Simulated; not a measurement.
## Band gap of Sb2S3 (Stibnite) from density functionals to GW

Aim: the gap of Sb2S3 (Stibnite) at several levels of theory on one structure, with the time that each takes.

Main program and level: unnamed code; density functionals, hybrids and G0W0, plane waves, PAW.

**What was measured.**

- Gap 1.65 eV: optical absorption onset; optical absorption; film (160 nm hydrothermal polycrystalline film on CdS/FTO) (“Ultrafast self-trapping of photoexcited carriers sets the upper limit on antimony trisulfide photovoltaic devices”, 2019, pmc:6778121).

- Gap 1.71 ± 0.03 eV: optical gap, Tauc plot assuming direct allowed transition; UV-vis reflectance, Kubelka-Munk and Tauc plot; powder (crystalline rods about 5.4 um long and 1 um wide, hot-injection synthesis at 150 C for 30 h, dispersed in isop) (“Revealing the formation mechanism and band gap tuning of Sb2S3 nanoparticles”, 2021, pmc:8450970).

- Gap 1.73 eV: optical gap; UV-visible absorption, Kubelka-Munk analysis; bulk crystal (natural single crystal) (“Phase transition mechanism and bandgap engineering of Sb2S3 at gigapascal pressures”, 2021, pmc:9814834).

- Gap 1.7 eV: optical absorption onset; optical absorption; bulk crystal (130 nm flake exfoliated from a vapor-transport-grown single crystal) (“Ultrafast self-trapping of photoexcited carriers sets the upper limit on antimony trisulfide photovoltaic devices”, 2019, pmc:6778121).

Report form: the programs' logs are mostly left out.

In doubt: masses and optical values from hybrid runs of this build are listed as unsure (step 10), which bears on the screening that GW takes from such a start.

### 1. The structure

The structure is orthorhombic, space group Pnma (No. 62). Conventional cell: a = 11.311 Å, b = 3.839 Å, c = 11.223 Å, α = 90.00°, β = 90.00°, γ = 90.00°. Nearest to Sb lie 6 S at 2.52 to 3.16 Å. Sb has 5 S at 2.46 to 2.85 Å nearest. Nearest to S lie 3 Sb at 2.52 to 2.68 Å. Nearest to S lie 5 Sb at 2.46 to 3.11 Å. Nearest to S lie 3 Sb at 2.54 to 3.16 Å. Farther neighbours and most contacts between anions are not listed.

The cell and positions come from the Crystallography Open Database and are kept as given unless a step says otherwise. Spin-orbit coupling is left out unless a step names it. The default PAW set here is soft_2. Its files were made with PBE.

### 2. LDA on the 2×6×2 mesh

This step: DFT, LDA, plane waves, PAW.

The input, input.yaml:

```yaml
crystal:
  lattice:
    - [11.311, 0.0, 0.0]
    - [0.0, 3.8389, 0.0]
    - [0.0, 0.0, 11.223]
  atoms:
    - { symbol: Sb, position: [0.47061, 0.25, 0.32595] }
    - { symbol: Sb, position: [0.02939, 0.75, 0.82595] }
    - { symbol: Sb, position: [0.97061, 0.25, 0.17405] }
    - { symbol: Sb, position: [0.52939, 0.75, 0.67405] }
    - { symbol: Sb, position: [0.35059, 0.75, 0.03602] }
    - { symbol: Sb, position: [0.14941, 0.25, 0.53602] }
    - { symbol: Sb, position: [0.85059, 0.75, 0.46398] }
    - { symbol: Sb, position: [0.64941, 0.25, 0.96398] }
    - { symbol: S, position: [0.29214, 0.25, 0.19181] }
    - { symbol: S, position: [0.20786, 0.75, 0.69181] }
    - { symbol: S, position: [0.79214, 0.25, 0.30819] }
    - { symbol: S, position: [0.70786, 0.75, 0.80819] }
    - { symbol: S, position: [0.5498, 0.75, 0.123] }
    - { symbol: S, position: [0.9502, 0.25, 0.623] }
    - { symbol: S, position: [0.0498, 0.75, 0.377] }
    - { symbol: S, position: [0.4502, 0.25, 0.877] }
    - { symbol: S, position: [0.3751, 0.75, 0.4389] }
    - { symbol: S, position: [0.1249, 0.25, 0.9389] }
    - { symbol: S, position: [0.8751, 0.75, 0.0611] }
    - { symbol: S, position: [0.6249, 0.25, 0.5611] }
kpoints:
  mp_grid: { grid: [2, 6, 2] }
  band_path:
    path:
      - [0.0, 0.0, 0.0]
      - [0.5, 0.0, 0.0]
      - [0.5, 0.5, 0.0]
      - [0.0, 0.5, 0.0]
      - [0.0, 0.0, 0.5]
      - [0.5, 0.0, 0.5]
      - [0.5, 0.5, 0.5]
      - [0.0, 0.5, 0.5]
      - [0.0, 0.0, 0.4166666667]
    npoints: 1
hamiltonian:
  xc: lda
scf:
  occupations: { method: fixed }
  n_extra_bands: 10
output:
  eigenvalues: true
```

Command:

```
dft run input.yaml --threads 32 --pin off --max-ram 129024MiB --backend cuda --events-out ev --progress --plain --runs-dir out --devices 1 --max-vram 157GiB  # rebuilt from the run's record
```

The job ended after 1.7 s (1 × NVIDIA GB200 with 32 threads of Arm Neoverse V2, shared host; peak memory 1.2 GiB).

This step gave:

```
gap                  : 1.211 eV
valence top at       : Γ
conduction bottom at : k = (0.000, 0.000, 0.417)
least direct gap     : 1.273 eV
```

Over mesh and listed points the gap is 1.211 eV, from k = Γ to k = (0.000, 0.000, 0.417). The least direct gap found is 1.273 eV, at k = (0.000, 0.000, 0.417). On the 2×6×2 mesh alone the same run gives 1.216 eV, so that mesh misses an edge of LDA: 1.216 − 1.211 = +0.005 eV.

### 3. PBEsol on the 2×6×2 mesh

This step: DFT, PBEsol, plane waves, PAW.

input.yaml: that of step 2 with these lines changed.

```diff
@@ -41,3 +41,3 @@
 hamiltonian:
-  xc: lda
+  xc: pbesol
 scf:
```

Wall time 1.8 s (1 × NVIDIA GB200 with 32 threads); peak memory 1.2 GiB.

Numbers from this step:

| Quantity | Value |
| --- | --- |
| gap | 1.234 eV |
| valence top at | Γ |
| conduction bottom at | k = (0.000, 0.000, 0.417) |
| least direct gap | 1.312 eV |

Over mesh and listed points the gap is 1.234 eV, from k = Γ to k = (0.000, 0.000, 0.417). The least direct gap found is 1.312 eV, at k = (0.000, 0.000, 0.417). On the 2×6×2 mesh alone the same run gives 1.236 eV, so that mesh misses an edge of PBEsol: 1.236 − 1.234 = +0.002 eV. PBEsol against LDA: 1.234 − 1.211 = +0.023 eV, with the same mesh, files and cutoff, and both edges at the same k points.

### 4. PBE on the 2×6×2 mesh

Levels along a band path and on the mesh show where this functional puts the band edges.

This step: DFT, PBE, plane waves, PAW.

input.yaml: that of step 3 with these lines changed.

```diff
@@ -30,16 +30,11 @@
     path:
-      - [0.0, 0.0, 0.0]
-      - [0.5, 0.0, 0.0]
-      - [0.5, 0.5, 0.0]
-      - [0.0, 0.5, 0.0]
-      - [0.0, 0.0, 0.5]
-      - [0.5, 0.0, 0.5]
-      - [0.5, 0.5, 0.5]
-      - [0.0, 0.5, 0.5]
-      - [0.0, 0.0, 0.4166666667]
-    npoints: 1
+      - [[0.0, 0.0, 0.0], [0.5, 0.0, 0.0], [0.5, 0.5, 0.0], [0.0, 0.5, 0.0], [0.0, 0.0, 0.0], [0.0, 0.0, 0.5], [0.5, 0.0, 0.5], [0.5, 0.5, 0.5], [0.0, 0.5, 0.5], [0.0, 0.0, 0.5]]
+      - [[0.5, 0.0, 0.0], [0.5, 0.0, 0.5]]
+      - [[0.0, 0.5, 0.0], [0.0, 0.5, 0.5]]
+      - [[0.5, 0.5, 0.0], [0.5, 0.5, 0.5]]
+    npoints: 6
 hamiltonian:
-  xc: pbesol
+  xc: pbe
 scf:
-  occupations: { method: fixed }
+  occupations: { method: fermi_dirac, width: 0.02 }
   n_extra_bands: 10
```

Elapsed: 2.3 s, on 1 × NVIDIA GB200 with 32 threads; peak memory 1.2 GiB.

This step gave:

```
gap                  : 1.305 eV
valence top at       : Γ
conduction bottom at : k = (0.000, 0.000, 0.417)
least direct gap     : 1.393 eV
```

Over mesh and path the gap is 1.305 eV, from k = Γ to k = (0.000, 0.000, 0.417). The least direct gap found is 1.393 eV, at k = (0.000, 0.000, 0.417). PBE against PBEsol: 1.305 − 1.234 = +0.071 eV, with the same mesh, files and cutoff, and both edges at the same k points.

### 5. PBE+SOC on the 2×6×2 mesh

This run has two-component orbitals with spin-orbit coupling.

This step: DFT, PBE with spin-orbit coupling, plane waves, PAW.

input.yaml, the sections that differ from step 4:

```yaml
kpoints:
  mp_grid: { grid: [2, 6, 2] }
  band_path:
    path:
      - [0.0, 0.0, 0.0]
      - [0.5, 0.0, 0.0]
      - [0.5, 0.5, 0.0]
      - [0.0, 0.5, 0.0]
      - [0.0, 0.0, 0.5]
      - [0.5, 0.0, 0.5]
      - [0.5, 0.5, 0.5]
      - [0.0, 0.5, 0.5]
      - [0.0, 0.0, 0.4166666667]
    npoints: 1
scf:
  occupations: { method: fixed }
  n_extra_bands: 20
magnetization:
  noncollinear: true
  spin_orbit: true
# crystal, hamiltonian, output: as in step 4
```

Wall time 3.2 s (1 × NVIDIA GB200 with 32 threads); peak memory 2.2 GiB.

This step gave:

```yaml
gap: 1.247 eV
valence_top_at: Γ
conduction_bottom_at: k = (0.000, 0.000, 0.417)
least_direct_gap: 1.312 eV
```

Over mesh and listed points the gap is 1.247 eV, from k = Γ to k = (0.000, 0.000, 0.417). The least direct gap found is 1.312 eV, at k = Γ. On the 2×6×2 mesh alone the same run gives 1.265 eV, so that mesh misses an edge of PBE+SOC: 1.265 − 1.247 = +0.018 eV. PBE+SOC against PBE: 1.247 − 1.305 = −0.058 eV, with the same mesh, set of files (read in its fully relativistic form for the spin-orbit run) and cutoff, and both edges at the same k points. The spin-orbit run sees mesh and listed points alone, so its gap is an upper bound: the coupling can move an edge off these points, and the change over the zone, its sign included where it is small, is not known.

### 6. HSE06 on the 2×4×2 mesh

HSE06 mixes in a quarter of exact exchange at short range.

This step: DFT, HSE06, plane waves, PAW.

input.yaml: that of step 5 with these lines changed.

```diff
@@ -27,3 +27,3 @@
 kpoints:
-  mp_grid: { grid: [2, 6, 2] }
+  mp_grid: { grid: [2, 4, 2] }
   band_path:
@@ -41,9 +41,6 @@
 hamiltonian:
-  xc: pbe
+  xc: hse06
 scf:
   occupations: { method: fixed }
-  n_extra_bands: 20
-magnetization:
-  noncollinear: true
-  spin_orbit: true
+  n_extra_bands: 10
 output:
```

Wall time 15 s (1 × NVIDIA GB200 with 32 threads); peak memory 3.2 GiB; 4.1 min of CPU time.

Numbers from this step:

```yaml
gap: 1.816 eV
valence_top_at: Γ
conduction_bottom_at: Z
least_direct_gap: 1.899 eV
exact_exchange_fraction: 0.25
```

Over mesh and listed points the gap is 1.816 eV, from k = Γ to k = (0.000, 0.000, 0.500). The least direct gap found is 1.899 eV, at k = Γ. HSE06 against PBE: 1.816 − 1.305 = +0.511 eV. The runs also differ in mesh (2×6×2 and 2×4×2), and the conduction bottom lies at another k point, so how much of this comes from the functional alone is not known.

### 7. PBE0 on the 2×4×2 mesh

PBE0 mixes in a quarter of exact exchange at all distances.

This step: DFT, PBE0, plane waves, PAW.

input.yaml: that of step 6 with these lines changed.

```diff
@@ -41,3 +41,3 @@
 hamiltonian:
-  xc: hse06
+  xc: pbe0
 scf:
```

Run time: 16 s. Hardware: 1 × NVIDIA GB200 with 32 threads; peak memory 3.2 GiB.

This step gave:

```yaml
gap: 2.434 eV
valence_top_at: Γ
conduction_bottom_at: Z
least_direct_gap: 2.513 eV
exact_exchange_fraction: 0.25
```

Over mesh and listed points the gap is 2.434 eV, from k = Γ to k = (0.000, 0.000, 0.500). The least direct gap found is 2.513 eV, at k = Γ. PBE0 against HSE06: 2.434 − 1.816 = +0.618 eV, with the same mesh, files and cutoff, and both edges at the same k points.

### 8. DDH-PBE0 on the 2×4×2 mesh

The input asks for a share of exact exchange of one over the crystal's ε∞, which the program works out first.

This step: DFT, dielectric-dependent PBE0 (fraction 1/eps_inf of PBE), plane waves, PAW.

input.yaml: that of step 7 with these lines changed.

```diff
@@ -26,2 +26,3 @@
     - { symbol: S, position: [0.6249, 0.25, 0.5611] }
+  host: atoms
 kpoints:
@@ -41,3 +42,6 @@
 hamiltonian:
-  xc: pbe0
+  xc:
+    exchange: pbe
+    correlation: pbe
+    exx: { coeff: inverse_dielectric }
 scf:
```

Elapsed: 23 s, on 1 × NVIDIA GB200 with 32 threads; peak memory 5.9 GiB.

This step gave:

- gap: 1.648 eV
- valence top at: Γ
- conduction bottom at: k = (0.000, 0.000, 0.417)
- least direct gap: 1.742 eV
- exact-exchange fraction: 0.07900

Over mesh and listed points the gap is 1.648 eV, from k = Γ to k = (0.000, 0.000, 0.417). The least direct gap found is 1.742 eV, at k = Γ. DDH-PBE0 against PBE0: 1.648 − 2.434 = −0.786 eV. Mesh, set of files and cutoff are the same, but the conduction bottom lies at another k point, so this need not be the shift of one pair of states.

### 9. G0W0@PBE, 2×4×2 mesh, 1454 empty bands, screening to 120 eV

G0W0 replaces the xc potential by a self-energy built once from the orbitals of the start. Levels are corrected in the window of bands that the input names, at points of the mesh.

This step: G0W0 on PBE, plane waves, PAW.

input.yaml: that of step 8 with these lines changed.

```diff
@@ -26,26 +26,13 @@
     - { symbol: S, position: [0.6249, 0.25, 0.5611] }
-  host: atoms
 kpoints:
   mp_grid: { grid: [2, 4, 2] }
-  band_path:
-    path:
-      - [0.0, 0.0, 0.0]
-      - [0.5, 0.0, 0.0]
-      - [0.5, 0.5, 0.0]
-      - [0.0, 0.5, 0.0]
-      - [0.0, 0.0, 0.5]
-      - [0.5, 0.0, 0.5]
-      - [0.5, 0.5, 0.5]
-      - [0.0, 0.5, 0.5]
-      - [0.0, 0.0, 0.4166666667]
-    npoints: 1
 hamiltonian:
-  xc:
-    exchange: pbe
-    correlation: pbe
-    exx: { coeff: inverse_dielectric }
+  xc: pbe
 scf:
   occupations: { method: fixed }
-  n_extra_bands: 10
-output:
-  eigenvalues: true
+gw:
+  n_empty_bands: 1454
+  ecut_chi: 120.0
+  qp_bands: [v2, c2]
+  qp_kpoints: band_edges
+  screening: { model: contour_deformation }
```

Wall time 70 s (1 × NVIDIA GB200 with 32 threads); peak memory 8.4 GiB.

This step gave:

| Property | Result |
| --- | --- |
| bands summed | 1550 |
| RPA ε∞ on this mesh (eigenvalues) | 8.706, 13.04, 13.33 |
| plane waves in the screening matrix | 1471 |
| G0W0 gap over the corrected points | 1.666 eV |
| k of the valence top | 0, 0, 0 |
| k of the conduction bottom | 0, 0, -0.5 |
| starting gap on the mesh | 1.310 eV |
| Z at the valence top | 0.7464 |
| Z at the conduction bottom | 0.7693 |
| least direct G0W0 gap over the corrected points | 1.708 eV |

Over all 12 irreducible mesh points the G0W0 gap is 1.666 eV, from k = Γ to k = (0.000, 0.000, -0.500). The PBE gap of this run on the mesh is 1.310 eV. The two states that bound the G0W0 gap lie that far apart at the start, so the correction of the gap is 1.666 − 1.310 = +0.356 eV.

### 10. G0W0@HSE06, 2×4×2 mesh, 676 empty bands, screening to 72 eV

This step: G0W0 on HSE06, plane waves, PAW.

input.yaml: that of step 9 with these lines changed.

```diff
@@ -29,3 +29,3 @@
 hamiltonian:
-  xc: pbe
+  xc: hse06
 scf:
@@ -33,4 +33,4 @@
 gw:
-  n_empty_bands: 1454
-  ecut_chi: 120.0
+  n_empty_bands: 676
+  ecut_chi: 72
   qp_bands: [v2, c2]
```

It took 97 s on 1 × NVIDIA GB200 with 32 threads; peak memory 5.3 GiB; 6.1 min of CPU time.

This step gave:

- bands summed: 772
- RPA ε∞ on this mesh (eigenvalues): 6.701, 9.694, 10.10
- plane waves in the screening matrix: 693
- G0W0 gap over the corrected points: 1.847 eV
- k of the valence top: 0, 0, 0
- k of the conduction bottom: 0, 0, -0.5
- starting gap on the mesh: 1.816 eV
- Z at the valence top: 0.7793
- Z at the conduction bottom: 0.7970
- least direct G0W0 gap over the corrected points: 1.870 eV

Over 9 of 12 irreducible mesh points the G0W0 gap is 1.847 eV, from k = Γ to k = (0.000, 0.000, -0.500). The HSE06 gap of this run on the mesh is 1.816 eV. The two states that bound the G0W0 gap lie that far apart at the start, so the correction of the gap is 1.847 − 1.816 = +0.031 eV. G0W0@HSE06 against G0W0@PBE with 772 bands (a further run, in the table below): 1.847 − 1.608 = +0.239 eV, with the same mesh, files and cutoffs, and both edges at the same k points.

### 11. G0W0@PBEsol, 2×4×2 mesh, 676 empty bands, screening to 72 eV

This step: G0W0 on PBEsol, plane waves, PAW.

input.yaml: that of step 10 with these lines changed.

```diff
@@ -29,3 +29,3 @@
 hamiltonian:
-  xc: hse06
+  xc: pbesol
 scf:
```

Elapsed: 26 s, on 1 × NVIDIA GB200 with 32 threads; peak memory 4.1 GiB; 80 s of CPU time.

This step gave:

```yaml
bands_summed: 772
rpa_eps_infinity_on_this_mesh_eigenvalues: 9.225, 13.79, 14.03
plane_waves_in_the_screening_matrix: 693
g0w0_gap_over_the_corrected_points: 1.600 eV
k_of_the_valence_top: 0, 0, 0
k_of_the_conduction_bottom: 0, 0, -0.5
starting_gap_on_the_mesh: 1.241 eV
z_at_the_valence_top: 0.7491
z_at_the_conduction_bottom: 0.7703
least_direct_g0w0_gap_over_the_corrected_points: 1.632 eV
```

Over all 12 irreducible mesh points the G0W0 gap is 1.600 eV, from k = Γ to k = (0.000, 0.000, -0.500). The PBEsol gap of this run on the mesh is 1.241 eV. The two states that bound the G0W0 gap lie that far apart at the start, so the correction of the gap is 1.600 − 1.241 = +0.359 eV. G0W0@PBEsol against G0W0@HSE06 with 772 bands: 1.600 − 1.847 = −0.247 eV, with the same mesh, files and cutoffs, and both edges at the same k points.

[end of part 1 of 2]

[Paths, hosts, dates, memory and timing lines, banners, echoed tables and standing remarks are left out of the program output.]

[Logs are printed without paths, hosts, clocks, repeated set-up lines and the standing remarks that a program may print on its own settings, such as how far it seeks lower states.]

[Runs of the session that timed out or met a known fault of the program may be left out.]

[Cells called generated may have been cut or substituted from an entry of the Crystallography Open Database or the Materials Project.]

[Hosts, paths, dates, database ids (printed as entryN), source tags and the programs' standing remarks are cut or masked in the printed files.]

[Where an RPA ε∞ is given, it is that of the G0W0 mesh and is not shown converged in it. Names of k-points follow the symmetry that the program found, which can be lower than the space group named. Band edges on a path are those of the sampled points; other points can move an edge, and change direct to indirect where valleys lie close.]

[Hybrid gaps are those of their k-mesh and are not shown converged in it.]
